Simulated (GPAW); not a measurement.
# Miller's rule and the coherence length of second-harmonic generation along the polar axis of wurtzite MgTe

A second-order susceptibility is often known at one photon energy and needed at another. Miller's rule carries it across using only the linear dielectric function. For wurtzite MgTe, a polar crystal awkward to handle because it reacts with moist air, the rule is used here to take $\chi^{(2)}_{zzz}$ from low frequency to a near-infrared pump. The same dielectric function gives the coherence length, which sets the layer thickness in a frequency doubler. The first attempt below contains an error, which is found and corrected further on.

## An electron on an uneven spring

Let a bound electron obey

$$\ddot x+\omega_0^2x+ax^2=-\frac{eE}{m}.$$

Damping is neglected, and one resonance stands for all transitions. To first order in the field, $x^{(1)}\propto 1/D(\omega)$ with $D(\omega)=\omega_0^2-\omega^2$, so $\chi^{(1)}(\omega)\propto1/D(\omega)$. The term $ax^2$, treated as small, then drives a motion at twice the frequency:

$$x^{(2)}(2\omega)\propto\frac{a}{D(2\omega)\,D(\omega)^2}.$$

Each denominator can be replaced by a linear susceptibility:

$$\chi^{(2)}=\Delta\,\chi^{(1)}(2\omega)\,\chi^{(1)}(\omega)^2,\qquad \chi^{(1)}=\varepsilon-1 .$$

In this model $\Delta$ does not depend on frequency. For the $zzz$ component, pump and harmonic are both polarised along the polar axis and travel at right angles to it, so every factor comes from $\varepsilon_{zz}$.

| quantity | symbol | value | unit | origin |
| --- | --- | --- | --- | --- |
| k-point mesh, second-harmonic calculation | $\mathbf{k}$ | 8×8×4 | – | setting of the run |
| k-point mesh, linear response | $\mathbf{k}'$ | 8×8×5 | – | setting of the run |
| broadening in the second-harmonic sum | $\eta$ | 0.05 | eV | setting of the run |
| bands in that sum | $N_b$ | 36 | – | setting of the run |
| origin of the cell | $\text{cell}$ | measured (diffraction) | – | structure |
| least direct gap on the mesh | $E_g^{dir}$ | 2.573 | eV | computed [1] |
| low pump photon energy | $E_0$ | 0.0500 | eV | computed [2] |
| χ⁽²⁾_zzz there | $\chi^{(2)}(E_0)$ | 24.18 | pm/V | computed [2] |
| pump photon energy | $E$ | 0.5954 | eV | chosen condition |
| ε₁ at 2E₀, component zz, without local fields | $\varepsilon_{zz}(2E₀)$ | 6.057 | – | computed [3] |
| ε₁ at E₀, component zz, without local fields | $\varepsilon_{zz}(E₀)$ | 6.055 | – | computed [3] |
| ε₁ at 2E, component zz, without local fields | $\varepsilon_{zz}(2E)$ | 6.377 | – | computed [3] |
| ε₁ at E, component zz, without local fields | $\varepsilon_{zz}(E)$ | 6.131 | – | computed [3] |

[1] Computed: GPAW 26.7.0, DFT, PBE, plane-wave PAW (GPAW data sets), scalar-relativistic, bands on a dense mesh at fixed density.

[2] Computed: GPAW 26.7.0, DFT, PBE, plane-wave PAW (GPAW data sets), scalar-relativistic, independent-particle second-harmonic generation.

[3] Computed: GPAW 26.7.0, DFT, PBE, plane-wave PAW (GPAW data sets), scalar-relativistic, linear-response TDDFT, optical limit.

Constants: $hc$ = 1239.8 eV nm.

The low-frequency value is that of the electrons alone; in the far infrared the lattice would add its own part. The sign of $\chi^{(2)}_{zzz}$ depends on which way along the polar axis $z$ is taken to point.

## From low frequency to the pump

At low energy the product of the linear susceptibilities is

$$P_0=(6.057-1)(6.055-1)^2=129.2,$$

which fixes Miller's coefficient:

$$\Delta=\frac{24.18\ \text{pm/V}}{129.2}=0.1872\ \text{pm/V}.$$

At the pump,

$$P=(6.377-1)(6.131-1)^2=141.6,$$

$$\chi^{(2)}(E)=0.1872\ \text{pm/V}\times141.6=26.51\ \text{pm/V}.$$

The enhancement and the non-linear coefficient are

$$\frac{P}{P_0}=\frac{141.6}{129.2}=1.096,\qquad d=\frac{\chi^{(2)}}{2}=\frac{26.51}{2}=13.3\ \text{pm/V}.$$

The dielectric data can be checked against the oscillator. Well below resonance, $1/D(\omega)\approx(1+\omega^2/\omega_0^2)/\omega_0^2$, so the rise of $\varepsilon$ should quadruple when the frequency doubles. From its low-energy value, $\varepsilon_{zz}$ rises by 0.076 at $E$ and by 0.322 at $2E$, a ratio of about four. Any set of resonances well above $2E$ would do the same, so this does not show that one resonance is enough. Because $\varepsilon_{zz}$ has risen further at $2E$, the harmonic factor supplies most of the enhancement.

## The coherence length, first attempt

The pump wavelength in vacuum is

$$\lambda=\frac{1239.8\ \text{eV nm}}{0.5954\ \text{eV}}=2082\ \text{nm},$$

and the indices are

$$n_{2\omega}=\sqrt{6.377}=2.525,\qquad n_\omega=\sqrt{6.131}=2.476.$$

The harmonic slips against its source with

$$\Delta k=\frac{4\pi}{\lambda}(n_{2\omega}-n_\omega).$$

The two are back in step after a phase of $2\pi$, so the length is taken as

$$l=\frac{2\pi}{\Delta k}=\frac{\lambda}{2(n_{2\omega}-n_\omega)}=\frac{2082\ \text{nm}}{2\times0.0490}=21\ \mu\text{m}.$$

## A crystal that gives no light

A crystal of this length ought to give a strong harmonic. With an undepleted pump, the contributions from all depths $s$ add up to a power

$$I_{2\omega}\propto\left|\int_0^l e^{i\Delta k\,s}\,ds\right|^2=\frac{4\sin^2(\Delta k\,l/2)}{(\Delta k)^2}.$$

At $\Delta k\,l=2\pi$ this is zero: a crystal 21 µm long would emit no harmonic at all.

The fault lies in taking the full period of the slip for the length of growth. The power rises only until $\Delta k\,l=\pi$; beyond that, new contributions work against those already present. Hence

$$l_c=\frac{\pi}{\Delta k}=\frac{\lambda}{4(n_{2\omega}-n_\omega)}=\frac{2082\ \text{nm}}{4\times0.0490}=11\ \mu\text{m}.$$

The longer length does have a use. It is the period for first-order quasi-phase matching, in which the polar axis is reversed after every $l_c$.

## How well the rule does

| quantity | model | reference value | unit | model less reference |
| --- | --- | --- | --- | --- |
| χ⁽²⁾ at the pump, against the sum over states at that frequency | 26.51 | 27.47 (a) | pm/V | −0.96 (−3.5 %) |
| enhancement over the low-frequency value | 1.096 | 1.136 (a) | – | −0.040 (−3.5 %) |

(a) Full calculation, as in [2].

The reference is a sum over states on PBE bands, not a measurement. The two lines of the comparison are one test, because $\Delta$ was fixed by the low-frequency value of that same calculation. What the rule predicts is the growth, and there it does less well than the miss of 3.5 % suggests: it gives a factor of 1.096 where the fuller calculation gives 1.136, and so catches about seven tenths of the rise.

This comparison cannot say where the shortfall comes from, because the two calculations differ in their settings as well. The second-harmonic sum uses an 8×8×4 mesh shifted off Γ, 36 bands and a broadening of 0.05 eV. The dielectric function comes from an 8×8×5 mesh that contains Γ, with more bands and a larger broadening. The least direct gap in the table was read on this second mesh, not on that of the second-harmonic sum. To test the rule alone, both would have to be computed with the same settings.

The single resonance may account for part of the shortfall. The linear susceptibility rises by roughly 6 % up to $2E$, which places the oscillator near 5 eV, far above the least direct gap of 2.573 eV. Expanding the three denominators gives a growth of about $6\omega^2/\omega_0^2$, so an oscillator near 4 eV would reproduce the larger value. Two-photon resonances give the lowest transitions more weight in $\chi^{(2)}$ than they have in the linear response, which would act in this direction. How much of the shortfall is due to this, and how much to the different settings, remains open.

## What limits the accuracy

For MgTe, then, the rule gives a growth of about a tenth up to this pump, and the coherence length is about 11 µm on the computed bands, without local fields. Leaving these out suits the rule, since the second-harmonic sum omits them too, but a wave in the crystal travels with an index that includes them. The linear-response run also gives the dielectric function with local fields; it was not used here, so their effect on $l_c$ is not assessed. For a real crystal, the weakest input is the small difference between $\varepsilon_{zz}(2E)$ and $\varepsilon_{zz}(E)$, since $l_c$ varies as the inverse of the index difference.

That difference depends on the transition energies, which PBE puts too low. With $\bar n$ the mean of the two indices, the oscillator gives

$$2\bar n\,(n_{2\omega}-n_\omega)=\chi^{(1)}(2\omega)-\chi^{(1)}(\omega)\approx3\,\chi^{(1)}(0)\,\frac{\omega^2}{\omega_0^2}.$$

If the empty bands are moved up with their wave functions unchanged, the dipole matrix elements stay the same and $\chi^{(1)}(0)$ falls as $1/\omega_0$. Apart from the slow change of $\bar n$, $l_c$ then grows as $\omega_0^3$. A gap error of roughly 1 eV, usual for PBE in a wide-gap semiconductor, is a fifth of the oscillator energy and would lengthen $l_c$ by more than half; electron–hole attraction would take back part of this. The growth of $\chi^{(2)}$ would shrink as $1/\omega_0^2$, by about a third.

The absolute value of $\chi^{(2)}$ at the pump is proportional to the low-frequency value. It inherits the whole error of that number. The small PBE gap tends to make it too large, and local fields are missing from it. No series of k-point meshes is given here, so the convergence of this value, and that of the index difference behind $l_c$, is not shown.

Wall times in the study that this comes from, which may hold more runs than are used here (GPAW, PBE, MgTe, 4 atoms, cutoff 500 eV), all on 1 thread of Arm Neoverse V1, shared host:

| run | k-mesh | local-field cutoff | wall time |
| --- | --- | --- | --- |
| SCF | 6×6×3 | – | 22 s |
| states at fixed density | 8×8×5 | – | 7.2 min |
| dielectric function | 8×8×5 | 60 eV | 57 s |
| states and momentum matrix elements | 8×8×4 | – | 9.9 min |
| second-harmonic response | 8×8×4 | – | 74 s |

Each time is that of one step. Some steps read the files of earlier runs, which need not all be listed here.

[Starting structures of one or more of these runs were taken from the Crystallography Open Database.]
